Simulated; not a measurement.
# Na_i (void) in MgO (Fm-3m), charge +1, part 2 of 2

Wanted: the geometry of Na_i (void) at charge +1 in MgO (Fm-3m), and the states that it brings. We take a cell of 54 host atoms with 1 Na put in.

Plane-wave PAW DFT, r2SCAN; relaxation and single points of a defect supercell at fixed charge in a uniform background.

So far: The structure; Geometry, r2SCAN.

## (3) Single point

Level of this step: plane-wave PAW DFT, r2SCAN; single point of a charged defect supercell on the structure relaxed with r2SCAN; PAW set soft_1.

Defect states can disperse in a cell of this size, so the energy is taken again at a 2×2×2 shifted mesh, on the relaxed structure. This run also reports how far each state near the gap is spread.

The sampling is now a 2×2×2 shifted mesh.

Input file qp1.point/input.yaml:

```yaml
crystal:
  checkpoint: "../qp1.relax.run"
  host: checkpoint
total_charge: 1
basis:
  ecutwfc: 500
  xc_grid: 2
hamiltonian:
  xc: r2scan
  pseudopotentials: { kind: paw, paw: { folder: soft_1 } }
kpoints:
  mp_grid: { grid: [2, 2, 2], shift: [0.5, 0.5, 0.5] }
scf:
  occupations: { method: fermi_dirac, width: 0.01 }
  max_iter: 80
output:
  forces: true
  eigenvalues: true
  charged_corrections:
    epsilon: 3.24
    static_epsilon: 10.37
    defect_position: [0.25, 0.25, 0.916667]
  eigenstates: { localisation: true }
  populations: true
  band_densities: [{ bands: [v1, v1] }, { bands: [c1, c1] }]
  write_density: true
  write_potential: true
  volumetric_format: npy
  elf: true
checkpoint:
  read: "../qp1.relax.run"
  write: "../qp1.point.run"
  compress: false
  write_wavefunctions: false
  write_every: 100000
```

Launch:

```console
$ dft run input.yaml --threads 4 --pin off --max-ram 7536MiB --backend cpu --events-out ev --progress --plain --runs-dir out
```

Numbers of over 12 decimals in the logs are rounded to 6 here.

The program printed:

```text
[...]
crystal.checkpoint: the structure is that of <dir>, a `relax` run, at its step 9: its result, under r2scan at a charge of 1 e; 55 atoms read, 0 with a starting moment; crystal.structure_sha256 for this input is
[...]
Crystal: 55 atoms, lattice volume = 502.776 Å³
Basis set: ecut = 500 eV, 12675 PW (Γ), exchange–correlation on 144×144×144 points (8 copies of the dense FFT grid, shifted against one another)
Bands: 275, of which v1, the nominal top of the filled ones, is band 220 counted from 1 (219 counted from 0)
Symmetry: 1 space group operations
[...]
k-points: 4 of 8 (time reversal used)
[...]
SCF iter   6: F=-68947.313669 eV  HF=-68947.313669 eV  |F-HF|=1.70e-8  |Δ(HF+E_count)|=   4.00e-7  Δρ=4.46e-6  dr2=4.91e-8  dr2_τ=8.39e-9  ethr=2.27e-11  ⟨swp⟩=8.5  Hψ=7022  notcnv=0
SCF 1 converged in 6 iterations: F = -68947.313669 eV  dr2 = 4.91e-8
[...]
SCF converged after 6 iterations
Free energy (F): -68947.313669 eV
[...]
Internal energy: -68947.313669 eV  (E = F + TS)
E sigma→0 (E₀):  -68947.313669 eV
Fermi energy:    10.946720 eV
[...]
--- Forces (eV/Å), atoms counted from 1 ---
  atom   1  Mg     0.00259923     0.00395324    -0.00439230
  atom   2  O      0.00585791     0.00996497    -0.01592221
  [... 3 atoms left out ...]
  atom   6  O      0.02610699     0.02896644     0.03088797
  atom   7  Mg     0.00336021     0.01104328     0.01048487
  [... 3 atoms left out ...]
  atom  11  Mg     0.00228646    -0.00440293     0.00242070
  atom  12  O      0.00724972    -0.01441770     0.01006580
  [... 6 atoms left out ...]
  atom  19  Mg     0.01111167     0.00524265     0.01471743
  [... 4 atoms left out ...]
  atom  24  O     -0.01498163     0.00634705     0.00347251
  atom  25  Mg    -0.01711222    -0.01502884    -0.01416574
  [... 3 atoms left out ...]
  atom  29  Mg     0.00904201     0.01220319     0.00185154
  [... 25 atoms left out ...]
  atom  55  Na    -0.02076796    -0.03524632    -0.03497923
  max |Σ_I F_I| component: 2.44e-2 eV/Å
--- Charged-cell corrections in eV (Makov–Payne, q = +1.000 e, ε = 3.240 of the electrons, 10.370 with the ions) ---
[...]
E_corr1          = +0.807157  (monopole, q²α_M/2εL)
  F Makov-Payne    = n/a  (the rows are of the electrons' constant alone; dft place-levels tells what screens the charge)
[...]
--- Band table (eV) ---
[...]
[... further k-points left out ...]
--- Löwdin populations: 55 sites ---
  site symbol       q [e]
     0     Mg      8.4300
     1      O      7.4152
  [... 3 atoms left out ...]
     5      O      7.4150
     6     Mg      8.4306
  [... 3 atoms left out ...]
    10     Mg      8.4300
    11      O      7.4152
  [... 6 atoms left out ...]
    18     Mg      8.4306
  [... 4 atoms left out ...]
    23      O      7.4154
    24     Mg      8.4305
  [... 3 atoms left out ...]
    28     Mg      8.4306
  [... 25 atoms left out ...]
    54     Na      8.2812
  spilling = 0.008407 (of n_electrons = 440.000000)
--- Band densities, each state counted as filled ---
  window                                       electrons  max residual (eV)  cut levels
  bands: [v1, v1]                               2.000000             1.1e-9           1
  bands: [c1, c1]                               2.000000             8.6e-5           0
```

Run time: 57 s. Hardware: 4 threads of Intel Xeon Platinum 8259CL at 2.50GHz (Skylake/Cascade Lake), shared host; peak memory 3.5 GiB; 3.4 min of CPU time.

Under r2SCAN at a 2×2×2 shifted mesh the largest force component on this structure is 0.04 eV/Å.

States next to the filling edge at the first k-point, on the run's own zero (eigenstates.tsv). The participation number counts the atoms that a state is spread over, of 55; bands count from 0.

| spin | band | energy (eV) | occupation | participation | largest share on | share |
| --- | --- | --- | --- | --- | --- | --- |
| both | 214 | 7.454 | 2.00 | 14.5 | O40 | 0.12 |
| both | 215 | 7.525 | 2.00 | 18.8 | O6 | 0.09 |
| both | 216 | 7.596 | 2.00 | 27.7 | O16 | 0.06 |
| both | 217 | 7.596 | 2.00 | 27.6 | O40 | 0.06 |
| both | 218 | 7.885 | 2.00 | 25.8 | O16 | 0.06 |
| both | 219 | 7.886 | 2.00 | 25.7 | O40 | 0.06 |
| both | 220 | 14.001 | 0.00 | 53.0 | Mg19 | 0.03 |
| both | 221 | 15.878 | 0.00 | 48.7 | Mg25 | 0.04 |
| both | 222 | 16.544 | 0.00 | 45.5 | Mg25 | 0.04 |
| both | 223 | 16.582 | 0.00 | 39.8 | Mg19 | 0.05 |
| both | 224 | 16.584 | 0.00 | 40.0 | Mg7 | 0.06 |

Under r2SCAN at the first k-point of a 2×2×2 shifted mesh, the highest filled state is spread over 26 of 55 atoms, and the lowest empty one, 6.12 eV above it, is spread over 53 of 55 atoms.

Valence electrons by atom (Löwdin), nearest atoms first, with the excess over far atoms of the same element, which can also hold differences between inequivalent host sites (the log counts sites from 0):

| atom | distance from the centre (Å) | electrons | excess |
| --- | --- | --- | --- |
| Na55 | 0.01 | 8.281 | - |
| O6 | 1.94 | 7.415 | -0.007 |
| O12 | 1.94 | 7.415 | -0.007 |
| O2 | 1.95 | 7.415 | -0.007 |
| O24 | 1.95 | 7.415 | -0.007 |
| Mg29 | 2.13 | 8.431 | -0.002 |
| Mg7 | 2.13 | 8.431 | -0.002 |
| Mg19 | 2.13 | 8.431 | -0.002 |

Smooth density of the highest filled band in the ac plane at fractional y = 0.250, through the centre, with atoms of Na within 0.45 Å of it.

Ten steps, logarithmic in the rise over the least value, from '_' (0.00 × 1e-2 Å⁻³) to '@' (4.25 × 1e-2 Å⁻³), each cell a mean:
```
......__::==::....::::..________..----..__________
::--::....++**--::==++--..______--==++==::________
--====--..::++++--++****==______--++####++..______
--++**++--..::--::++##%%**::..__::++%%@@%%++::..__
::==**##**--::....==**%%##++--....==##@@@@%%++--..
..--++****++--....::==******++--..::++##@@%%##++::
__..--==++==--::__..::--==++++--::__::==**##**++--
____....::--::..______..::::--::..____..--====--::
::--::..________________________..::--::__......__
--++++--..______..::::..________--++++++::______..
==**##**--______::--==--..______--**####++..____..
==##%%%%**::____..==++++--..____--++%%@@%%++::__..
--**%%@@@@**--....--++**++--::__..==##@@@@%%++--..
..==**%%@@##++--....--++++++--..__::++##@@@@##++::
__..==**####**==..__..::--==--::____::++**####++--
____..--==++==--..______....::..______::--++++==::
..::::....::::..__....______________..____..::..__
--====::________..----::..________::::::__________
--++++==..______::==++==::________::====::________
::==****++::____..--++++--..______::==++==..______
..==**%%%%**--..__::====++==--..__..==++**==::____
__::++##%%##++::____..--++++==::____::==****==::__
__..--++****++--..____::--====::..__..::======::__
____..::------::....____..::::..________..::::..__
```
Columns run along a (8.9 Å), rows up along c (8.9 Å). Atoms in or near the plane, at fractional coordinates: Na at (0.25, 0.92).

Smooth density of the lowest empty band in the ac plane at fractional y = 0.250, through the centre, with atoms of Na within 0.45 Å of it.

Ten steps, logarithmic in the rise over the least value, from '0' (0.06 × 1e-2 Å⁻³) to '9' (1.84 × 1e-2 Å⁻³), each cell a mean:
```
8888567688888777654566777
7777489857777777653356777
6433258833345677640224677
6346314542265467641552467
6447626776267546652575256
5535526898635435553144135
4554346889864345444310134
4456667888887666544554455
5456777776678776644456665
4334677775457777642345666
4112367763134677630214566
4045336663365356631552456
5236614664277436641575245
4414522455335425553154134
4443103445543234444310134
4455555555566555544554455
5556666665566666654566666
6445677765456777654456777
6333577763124677642225777
6356457874365367652563577
7647737875277446653576367
8754526886346425654255247
8885026887642135555421246
8897405898876656545555567
```
Columns run along a (8.9 Å), rows up along c (8.9 Å). Atoms in or near the plane, at fractional coordinates: Na at (0.25, 0.92).

Valence density in the ac plane at fractional y = 0.250, through the centre, with atoms of Na within 0.45 Å of it. It is the smooth field of the valence electrons, not physical close to the nuclei.

Ten steps, logarithmic in the rise over the least value, from '_' (0 e/Å³) to '@' (20 e/Å³), each cell a mean:
```
______..==####==..________________..::..__________
__......--%%@@%%==......__________........________
..::::::::**@@%%++..::::::..______..::--::..______
..::----::::++++--..::----::..____..::====--..____
__::--==--::........::--==--::____..::======::..__
....::----::..______..::----::........::----::....
==--..::::::..________..::::::..--==::..::::::..::
====..__....____..::..____....__::==--..__....__..
..::..____________::::____________..::..__________
__......__________......__________........________
..::::::..________..::::::..______..::--::..______
..::--==--..______..--==--::..____..::====--..____
__::--====--..____..--====--::____..::======::..__
....::--==--::......::--==--::........::==--::....
==--....::::..::----....::::::..--==::..::::::..::
====..____..__..--==::____....__::==--..__....__..
..::..____________::..____________..::..__________
........__________......__________........________
..::----::________..::--::..______..::--::..______
..::--==--..______..--====::..____..--====--..____
__..--====::..____..--====--::____..::======::..__
__....----::..__....::--==--::........::----::....
::____..::....__..::::..::::....--==::..::::::..::
::______::--::____....____....__::==--..__....__..
```
Columns run along a (8.9 Å), rows up along c (8.9 Å). Atoms in or near the plane, at fractional coordinates: Na at (0.25, 0.92).

From the caveats of place-levels on the r2SCAN run of this state at a 2×2×2 shifted mesh, each cut to its opening words:

- charge +1: it parts from the run at its places by a charge that spreads by about 2.3 Å along one vector (1.3 Å or more is wide), by its potential at epsilon 3.24, taken [...]

## (4) Summary of results

| Property | Result |
| --- | --- |
| charge | +1 |
| total moment | none, the run has no spin polarisation |
| energy gained in the first finished relaxation of this state as set up | 5.56 eV, from the start as set up |
| largest displacement from the places given at the start | 0.31 Å |
| neighbours of Na55 | O 1.94, O 1.94, O 1.94, O 1.95, Mg 2.13, Mg 2.13, Mg 2.13, Mg 2.13 Å |
| highest filled state at the first k-point | spread over 26 of 55 atoms |
| lowest empty state at the first k-point | 6.12 eV above it, spread over 53 of 55 atoms |

**Reading.** At charge +1 the cell relaxes by 5.56 eV from its start (a figure that depends in part on that start) in its first finished relaxation; after the last one (r2SCAN) atoms stand up to 0.31 Å from the places given at the start; at the first k-point the highest filled state is spread over 26 of 55 atoms and the lowest empty one lies 6.12 eV above it. place-levels (r2SCAN) holds charge +1 at 0 μB, and puts (+1/0) at 5.72 eV (with band filling) above the valence top, with a gap of 5.68 eV. The energy fell by 5.560 eV from the randomly displaced start; against the sites as typed, Mg25 ends farthest off, by 0.31 Å, once the mean shift is taken out. Against a neutral run at the same places, place-levels reads the difference in charge as wide (2.30 Å where it is widest against the cell, wide from 1.26 Å); the carrier so read can be that of either run. Keep in mind: the images are only 8.9 Å apart; r2SCAN makes the gap too small and tends to spread out bound carriers.

[Logs are printed without paths, hosts, clocks, repeated set-up lines and the standing remarks that a program may print on its own settings, such as how far it seeks lower states.]

[Hosts, paths, dates, database ids (printed as entryN), source tags and the programs' standing remarks are cut or masked in the printed files.]

[A defect's name tells the site on which it was built; relaxed atoms can leave that site.]

[For some hosts the program warned that the k-mesh of the response run may be too coarse for force constants and the static dielectric constant; such warnings are not shown here.]
